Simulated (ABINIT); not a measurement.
An input for ABINIT 10.8.3 (Cu2O (Cuprite)):

```
acell 3*1.0 Angstrom
rprim 
  4.260000000000 0.000000000000 0.000000000000
  0.000000000000 4.260000000000 0.000000000000
  0.000000000000 0.000000000000 4.260000000000
ntypat 2
znucl 29 8
natom 6
typat 1 1 1 1 2 2
xred 
  0.250000000000 0.250000000000 0.250000000000
  0.250000000000 0.750000000000 0.750000000000
  0.750000000000 0.750000000000 0.250000000000
  0.750000000000 0.250000000000 0.750000000000
  0.000000000000 0.000000000000 0.000000000000
  0.500000000000 0.500000000000 0.500000000000
pp_dirpath "pseudos"
pseudos "Cu.upf, O.upf"
ecut 38
ngkpt 8 8 8
nshiftk 1
shiftk 0 0 0
kptopt 1
chksymbreak 0
istwfk *1
occopt 1
irdwfk 1
optdriver 99
bs_calctype 1
mbpt_sciss 0.853 eV
bs_loband 42
nband 45
bs_exchange_term 1
bs_coulomb_term 21
bs_coupling 0
bs_algorithm 1
bs_freq_mesh 0 4 0.05 eV
zcut 0.1 eV
ecuteps 3
ecutwfn 19
inclvkb 2
mdf_epsinf 11.4
irdden 1
indata_prefix "in"
outdata_prefix "out"
tmpdata_prefix "tmp"
```

The database entry behind the starting cell differs from later determinations by our own check (0.1 to 0.3 % short, probably kX units), so it need not match the best structure at ambient conditions.

```sh
OMP_NUM_THREADS=1 mpirun -n 4 abinit run.abi > log
```

Estimate wall time and host memory on 4 MPI ranks of Arm Neoverse V2, shared host.

It took 73 s; on shared hardware allow 37 s to 2.4 min. Peak host memory was 1.3 GiB.

The kernel grows as the square of the matrix size, and full diagonalisation as its cube.

[Paths, hosts, dates, memory and timing lines, banners, echoed tables and standing remarks are left out of the program output.]

[Logs are printed without paths, hosts, clocks, repeated set-up lines and the standing remarks that a program may print on its own settings, such as how far it seeks lower states.]

[Runs of the session that timed out or met a known fault of the program may be left out.]

[Hosts, paths, dates, database ids (printed as entryN), source tags and the programs' standing remarks are cut or masked in the printed files.]

[G0W0 gaps are taken among the corrected bands and points alone; a level outside them can change the order at an edge.]

[Where the unnamed code stands beside ABINIT at settings called matched, ABINIT's density can come from a denser mesh and the files from another edition; pairs whose starting gaps differed by over 0.03 eV were left out, so agreement reads better than it is.]
